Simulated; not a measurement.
## Dielectric function and optical constants of CaS (Oldhamite)

Aim: the dielectric function of CaS (Oldhamite), and the optical constants that follow from it. The cell comes from an older database entry, whose edges can differ from later determinations, mostly by under a per cent.

Main program and level: unnamed code; DFT, PBE, plane-wave PAW, default files, scalar-relativistic, independent-particle optical response without local fields.

This is a report of a sequence of runs, with most program output left out.

The database entry behind the starting cell differs from later determinations by our own check (0.1 to 0.3 % short, probably kX units), so it need not match the best structure at ambient conditions.

## Step 1: The structure

The structure is cubic, space group Fm-3m (No. 225). Conventional cell: a = 5.686 Å, b = 5.686 Å, c = 5.686 Å, α = 90.00°, β = 90.00°, γ = 90.00°. Ca has 6 S at 2.84 Å nearest. S has 6 Ca at 2.84 Å nearest. Farther neighbours and most contacts between anions are not listed.

## Step 2: Ground state and bands

First the ground state: is it a metal or has it a gap?

This step: DFT, PBE, plane-wave PAW, default files, scalar-relativistic, ground state.

Contents of input.yaml:

```yaml
crystal:
  lattice:
    - [0.0, 2.843, 2.843]
    - [2.843, 0.0, 2.843]
    - [2.843, 2.843, 0.0]
  atoms:
    - { symbol: Ca, position: [0.0, 0.0, 0.0] }
    - { symbol: S, position: [0.5, 0.5, 0.5] }
kpoints:
  mp_grid: { grid: [7, 7, 7] }
  band_path:
    path:
      - [[0.0, 0.0, 0.0], [0.5, 0.0, 0.5], [0.5, 0.25, 0.75], [0.375, 0.375, 0.75], [0.0, 0.0, 0.0], [0.5, 0.5, 0.5], [0.625, 0.25, 0.625], [0.5, 0.25, 0.75], [0.5, 0.5, 0.5], [0.375, 0.375, 0.75]]
      - [[0.625, 0.25, 0.625], [0.5, 0.0, 0.5]]
    npoints: 6
scf:
  occupations: { method: fermi_dirac, width: 0.05 }
  n_extra_bands: 6
hamiltonian:
  xc: pbe
  pseudopotentials: { kind: paw }
output:
  forces: true
  stress: true
  populations: true
  write_bands: true
  write_density: true
  write_potential: true
  elf: true
  volumetric_format: npy
```

The run is started by

```sh
$ dft run input.yaml --threads 4 --pin off --max-ram 8192MiB --backend cpu --events-out ev --progress --plain --runs-dir out
```

Wall time 0.55 s (4 threads of Arm Neoverse V2, shared host); peak memory 0.29 GiB; 1.7 s of CPU time.

This step gave:

| Property | Result |
| --- | --- |
| free energy | -2723.2604 eV |
| Fermi energy | 7.211 eV |
| gap by band count | 2.418 eV |
| electrons | 16 |
| symmetry operations | 48 |
| pressure | 0.7969 GPa |
| gap on the k-mesh | 2.418 eV |
| volume | 45.96 Å³ |
| gap on the path | 2.351 eV |
| least direct gap on the path | 3.161 eV |

There is a gap, 2.35 eV on the path, so no carriers' term is needed. The cell is left with a pressure of 0.8 GPa, as it stands unrelaxed at this level.

The electronic bands at the labelled points (eV, zero at the Fermi level; v1 is the highest filled band, c1 the lowest empty one):

```csv
point,v4,v3,v2,v1,c1,c2,c3,c4
Γ,-12.53,-1.19,-1.19,-1.19,2.97,2.97,2.97,2.99
halfway,-12.12,-3.16,-1.73,-1.73,1.91,3.96,4.02,4.71
X,-11.90,-3.48,-2.00,-2.00,1.16,4.41,4.85,5.60
halfway,-11.84,-3.36,-2.40,-2.40,1.97,4.64,5.13,5.41
W,-11.78,-2.98,-2.98,-2.75,3.64,3.64,4.81,5.25
halfway,-11.79,-3.17,-3.01,-2.43,2.83,4.50,4.98,5.30
K,-11.80,-3.24,-3.07,-2.22,2.49,5.12,5.24,5.25
halfway,-12.02,-3.30,-2.09,-2.08,3.44,3.77,4.06,4.65
Γ,-12.53,-1.19,-1.19,-1.19,2.97,2.97,2.97,2.99
halfway,-12.14,-3.02,-1.86,-1.86,3.10,3.78,3.78,4.99
L,-11.71,-4.30,-2.35,-2.35,4.03,4.88,5.02,5.02
halfway,-11.74,-3.94,-2.65,-2.32,3.65,4.59,5.01,5.62
U,-11.80,-3.24,-3.07,-2.22,2.49,5.12,5.24,5.25
halfway,-11.79,-3.17,-3.01,-2.43,2.83,4.50,4.98,5.30
W,-11.78,-2.98,-2.98,-2.75,3.64,3.64,4.81,5.25
halfway,-11.75,-3.83,-2.69,-2.36,3.79,4.12,5.26,5.58
L,-11.71,-4.30,-2.35,-2.35,4.03,4.88,5.02,5.02
halfway,-11.74,-3.94,-2.65,-2.32,3.65,4.59,5.01,5.62
K,-11.80,-3.24,-3.07,-2.22,2.49,5.12,5.24,5.25
jump to U,-11.80,-3.24,-3.07,-2.22,2.49,5.12,5.24,5.25
halfway,-11.87,-3.42,-2.38,-2.07,1.57,4.68,5.21,5.49
X,-11.90,-3.48,-2.00,-2.00,1.16,4.41,4.85,5.60
```

Electrostatic potential energy in the ac plane of the conventional cell at fractional y = 0.000, with atoms of Ca and S within 0.2 Å of it. With pseudopotentials it is smooth inside the atoms' cores, unlike the true potential.

Values in eV, 16 rows by 16 columns, each cell a mean:
```
-54 -40 -12   3   7   2 -21 -28 -25 -28  -7   6   6  -3 -26 -51
-31 -18  -3   5   8   7  -5 -21 -24 -13   3   8   7   2 -10 -26
 -4   0   5   8   9   9   7   2   0   4   8  10   9   6   2  -3
  6   7   8   9  10   9   8   7   7   8   9  10  10   9   7   6
  6   7   9  10   9   8   5   3   3   4   7   9  10  10   8   6
-10  -2   6   9   8   5  -3 -12 -15  -7   2   7   9   8   3  -7
-29 -23  -2   7   7   0 -18 -40 -45 -29  -7   4   8   4 -13 -28
-20 -29 -10   6   6  -4 -31 -54 -55 -45 -15   3   7   0 -24 -25
-25 -28  -7   6   6  -3 -26 -51 -54 -40 -12   3   7   2 -21 -28
-24 -13   3   8   7   2 -10 -26 -31 -18  -3   5   8   7  -5 -21
  0   4   8  10   9   6   2  -3  -4   0   5   8   9   9   7   2
  7   8   9  10  10   9   7   6   6   7   8   9  10   9   8   7
  3   4   7   9  10  10   8   6   6   7   9  10   9   8   5   3
-15  -7   2   7   9   8   3  -7 -10  -2   6   9   8   5  -3 -12
-45 -29  -7   4   8   4 -13 -28 -29 -23  -2   7   7   0 -18 -40
-55 -45 -15   3   7   0 -24 -25 -20 -29 -10   6   6  -4 -31 -54
```

Valence density in the ac plane of the conventional cell at fractional y = 0.000, with atoms of Ca and S within 0.2 Å of it. It is the smooth field of the valence electrons, not physical close to the nuclei.

Ten steps, logarithmic in the rise over the least value, from '0' (0.1 e/Å³) to '9' (6.5 e/Å³), each cell a mean:
```
9852246546532479
7631235665421257
4310023444310024
2100002222100012
3320001222000123
5532013564201345
5653136897422456
3553247999622464
4653247998522465
6542125776312356
4431002443100234
2210001221000022
2200012333200012
6420134555320135
9742245656531368
9962246435532479
```

## Step 3: Spectrum

The spectrum is a sum over vertical transitions between filled and empty bands at the fixed density, so many empty bands are needed.

This step: DFT, PBE, plane-wave PAW, default files, scalar-relativistic, independent-particle optical response without local fields.

input.yaml, the sections that differ from step 2:

```yaml
kpoints:
  mp_grid: { grid: [7, 7, 7] }
scf:
  occupations: { method: fixed }
output:
  optics:
    e_range: [0, 20]
    de: 0.05
    sigma: 0.1
    nscf_kmesh: { grid: [8, 8, 8] }
    bands: { spectra_wanted_up_to: 20 }
# crystal, hamiltonian: as in step 2
```

Run time: 3.3 s. Hardware: 4 threads; peak memory 0.57 GiB.

This step gave:

* electronic dielectric constant ε∞, mean over x, y and z (by symmetry where fewer were run): 5.460
* absorption onset, first axis (α over 10⁴ cm⁻¹, or the direct gap if that lies higher): 3.161 eV
* main peak of Im epsilon, first axis: 6.243 eV
* centre of weight of the strongest loss peak in the window: 17.28 eV
* photocurrent from vertical transitions in a film 500 nm thick on a perfect mirror (two passes), AM1.5G, no front reflection, all carriers collected: 1.161 mA/cm²
* least direct gap on the mesh: 3.161 eV
* bands summed: 30
* spectra valid up to: 26.14 eV
* program's estimate of the k-sum error in Im epsilon: 0.12 %
* electrons in the f-sum: 12.11

The Im ε, any direction has structure finer than the step of the table below, so its rows give means over 1 eV, whole bins alone (the curve runs from 0 to 20 eV). Peaks (eV: height): 6.2: 8.26, 11.3: 2.45.

Table of Im ε, any direction by photon energy; means over each step:

```csv
photon energy (eV),"Im ε, any direction"
2,0
3,0.703
4,4.46
5,6.41
6,7.55
7,7.02
8,5.68
9,3.01
10,1.46
11,1.87
12,2.19
13,1.03
14,0.907
15,0.560
16,0.472
17,0.434
18,0.164
19,0.156
```

The Re ε, any direction by photon energy:

photon energy (eV), Re ε, any direction and a bar from the least value:
```
      0.0       5.46 #####################
      0.5       5.49 #####################
      1.0       5.60 #####################
      1.5       5.81 ######################
      2.0       6.14 ######################
      2.5       6.72 ########################
      3.0       8.07 ############################
      3.5       9.01 ##############################
      4.0       8.38 ############################
      4.5       6.96 #########################
      5.0       6.15 ######################
      5.5       4.89 ###################
      6.0       4.01 #################
      6.5       1.57 ##########
      7.0       1.07 #########
      7.5       0.10 ######
      8.0      -2.35 
      8.5      -1.97 #
      9.0      -1.92 #
      9.5      -1.71 ##
     10.0      -0.28 #####
     10.5      -0.10 ######
     11.0       0.26 #######
     11.5      -0.01 ######
     12.0      -0.55 #####
     12.5      -1.07 ###
     13.0      -0.52 #####
     13.5      -0.32 #####
     14.0      -0.22 ######
     14.5      -0.39 #####
     15.0      -0.08 ######
     15.5       0.06 ######
     16.0       0.05 ######
     16.5       0.31 #######
     17.0      -0.07 ######
     17.5       0.22 #######
     18.0       0.41 #######
     18.5       0.51 ########
     19.0       0.52 ########
     19.5       0.64 ########
     20.0       0.72 ########
```

Table of refractive index n and extinction k by photon energy:

```csv
photon energy (eV),n,k
0.0,2.34,0
0.5,2.34,0
1.0,2.37,0
1.5,2.41,0
2.0,2.48,0
2.5,2.59,0
3.0,2.84,0.00152
3.5,3.04,0.482
4.0,2.99,0.729
4.5,2.82,1.00
5.0,2.75,1.19
5.5,2.59,1.35
6.0,2.51,1.51
6.5,2.11,1.70
7.0,2.06,1.78
7.5,1.91,1.89
8.0,1.39,2.07
8.5,1.04,1.74
9.0,0.992,1.70
9.5,0.618,1.45
10.0,0.736,0.904
10.5,0.887,0.942
11.0,0.958,0.809
11.5,1.07,1.07
12.0,0.986,1.23
12.5,0.638,1.22
13.0,0.532,0.893
13.5,0.590,0.815
14.0,0.581,0.746
14.5,0.525,0.813
15.0,0.436,0.517
15.5,0.582,0.525
16.0,0.501,0.452
16.5,0.637,0.309
17.0,0.502,0.571
17.5,0.492,0.161
18.0,0.652,0.118
18.5,0.727,0.140
19.0,0.730,0.0913
19.5,0.803,0.0728
20.0,0.850,0.0619
```

The loss function −Im 1/ε at q → 0, any direction has structure finer than the step of the table below, so its rows give means over 0.5 eV, whole bins alone (the curve runs from 0 to 20 eV). Peaks (eV: height): 15.05: 2.20, 16.15: 2.35, 17.25: 4.05.

Loss function −Im 1/ε at q → 0, any direction against energy loss; means over each step:

energy loss (eV), loss function −Im 1/ε at q → 0, any direction and a bar:
```
      2.5       0.00 
      3.0       0.00 
      3.5       0.03 
      4.0       0.05 #
      4.5       0.07 #
      5.0       0.08 #
      5.5       0.10 #
      6.0       0.10 #
      6.5       0.13 ##
      7.0       0.14 ##
      7.5       0.14 ##
      8.0       0.15 ##
      8.5       0.21 ###
      9.0       0.23 ###
      9.5       0.30 ####
     10.0       0.64 ########
     10.5       0.60 #######
     11.0       0.57 #######
     11.5       0.42 #####
     12.0       0.40 #####
     12.5       0.44 #####
     13.0       0.78 ##########
     13.5       0.96 ############
     14.0       1.07 #############
     14.5       1.07 #############
     15.0       1.93 ########################
     15.5       1.67 ####################
     16.0       2.14 ##########################
     16.5       1.65 ####################
     17.0       2.12 ##########################
     17.5       2.44 ##############################
     18.0       0.83 ##########
     18.5       0.69 ########
     19.0       0.50 ######
     19.5       0.28 ###
```

The reflectivity at normal incidence, any direction has structure finer than the step of the table below, so its rows give means over 0.5 eV, whole bins alone (the curve runs from 0 to 20 eV). Peaks (eV: height): 9.60: 48.1, 12.70: 43.2, 14.65: 33.1, 17.10: 26.8.

Table of reflectivity at normal incidence, any direction by photon energy; means over each step:

photon energy (eV), reflectivity at normal incidence, any direction (%) and a bar:
```
      0.5       16.2 ##########
      1.0       16.5 ##########
      1.5       17.1 ##########
      2.0       18.1 ###########
      2.5       19.7 ############
      3.0       23.3 ##############
      3.5       26.6 ################
      4.0       27.4 #################
      4.5       27.8 #################
      5.0       28.9 ##################
      5.5       29.6 ##################
      6.0       31.5 ####################
      6.5       33.0 #####################
      7.0       33.9 #####################
      7.5       36.4 #######################
      8.0       43.2 ###########################
      8.5       41.9 ##########################
      9.0       43.1 ###########################
      9.5       47.4 ##############################
     10.0       27.4 #################
     10.5       20.4 ############
     11.0       15.9 #########
     11.5       21.2 #############
     12.0       28.5 ##################
     12.5       39.2 #########################
     13.0       33.7 #####################
     13.5       26.3 ################
     14.0       23.7 ###############
     14.5       28.6 ##################
     15.0       24.7 ###############
     15.5       16.2 ##########
     16.0       17.6 ###########
     16.5        9.3 #####
     17.0       19.6 ############
     17.5       13.7 ########
     18.0        5.1 ##
     18.5        3.2 #
     19.0        2.8 #
     19.5        1.4
```

At chosen wavelengths:

```csv
wavelength (nm),n,k,R (%),1/α
1550,2.36,0.000,16.3,over 1 mm
1064,2.38,0.000,16.7,over 1 mm
800,2.42,0.000,17.2,over 1 mm
532,2.55,0.000,19.0,over 1 mm
450,2.69,0.000,20.9,over 1 mm
308,2.99,0.744,27.4,33 nm
193,2.18,1.752,33.8,8.8 nm
```

Rows near the edge hang on the gap, which this functional as a rule makes too small, and phonon-assisted absorption is left out.

Through 1 µm of it, D65 light comes out colourless, dimmed by reflection (x = 0.318, y = 0.335; 68 % transmitted).

The f-sum over the summed bands holds 12.1 of the cell's 16 electrons outside the frozen cores, 8 of which lie in bands more than 12 eV below the Fermi level, whose transitions come at higher energies. Up to 20 eV the strength has a mean oscillator energy of 7.1 eV, close to the main peak.

## Step 4: Static response with local fields

A static field by perturbation theory: the induced potential is included, and the Born charges come with it.

This step: DFT, PBE, plane-wave PAW, default files, scalar-relativistic, static field response by perturbation theory with local fields.

input.yaml, the sections that differ from step 3:

```yaml
dielectric: {}
# crystal, kpoints, scf, hamiltonian: as in step 3
# output: removed
```

Run time: 5.7 s. Hardware: 4 threads; peak memory 0.4 GiB; 21 s of CPU time.

Numbers from this step:

```
electronic dielectric constant ε∞, mean over x, y and z (by symmetry where fewer were run) : 5.016
```

ε∞ with local fields:

```
5.02 0.00 0.00
0.00 5.02 0.00
0.00 0.00 5.02
```

Diagonal elements. Born, by row:

```csv
atom,Z*xx (e),Z*yy (e),Z*zz (e)
Ca1,2.362,2.362,2.362
S2,-2.362,-2.362,-2.362
```

Mean Born charges are Ca +2.36 and S -2.36, against formal valences of +2 and -2. The largest lies a little above its ionic value.

## Step 5: What came out

| Item | Value |
| --- | --- |
| gap on the path | 2.35 eV |
| least direct gap on the path | 3.16 eV |
| electronic dielectric constant ε∞, mean over x, y and z (by symmetry where fewer were run) (independent particles) | 5.46 |
| absorption onset, first axis (α over 10⁴ cm⁻¹, or the direct gap if that lies higher) | 3.16 eV |
| main peak of Im epsilon, first axis | 6.24 eV |
| centre of weight of the strongest loss peak in the window, first axis | 17.3 eV |
| photocurrent from vertical transitions in a film 500 nm thick on a perfect mirror (two passes), AM1.5G, no front reflection, all carriers collected | 1.16 mA/cm² |
| electronic dielectric constant ε∞, mean over x, y and z (by symmetry where fewer were run) (static response with local fields) | 5.02 |

**Reading.** At this level (PBE, independent particles) CaS has ε∞ = 5.46 (5.02 with local fields) and n = 2.36 at 1550 nm; absorption sets in near 3.2 eV, and Im ε peaks at 6.2 eV. The gap is indirect (2.35 eV), so absorption without phonons can begin only at the direct gap of 3.16 eV. Lines 0.1 eV wide carry a tail of absorption under the direct gap, past the threshold already at 3.10 eV. Absorption passes 10⁴ cm⁻¹ from the direct gap on, 3.16 eV, inside the visible range. The strongest loss structure up to 20 eV has its centre of weight at 17.3 eV; a free-electron gas of the 12.1 electrons in the f-sum would put its plasmon at 19.1 eV. The f-sum over the summed bands holds 12.1 of the cell's 16 electrons outside the frozen cores, 8 of which lie in bands more than 12 eV below the Fermi level, whose transitions come at higher energies. Up to 20 eV the strength has a mean oscillator energy of 7.1 eV, close to the main peak. Through 1 µm of it, D65 light comes out colourless, dimmed by reflection (x = 0.318, y = 0.335; 68 % transmitted). With local fields and the functional's kernel the static response is 5.02 against 5.46 for independent particles (-8 %). In the base spectrum excitons and phonon-assisted transitions are missing, and so are local fields; PBE gaps are as a rule too small, which pulls the onset down and ε∞ up. In the base run ε includes the program's bounded estimate of what the bands above those summed add.

[Logs are printed without paths, hosts, clocks, repeated set-up lines and the standing remarks that a program may print on its own settings, such as how far it seeks lower states.]

[Hosts, paths, dates, database ids (printed as entryN), source tags and the programs' standing remarks are cut or masked in the printed files.]
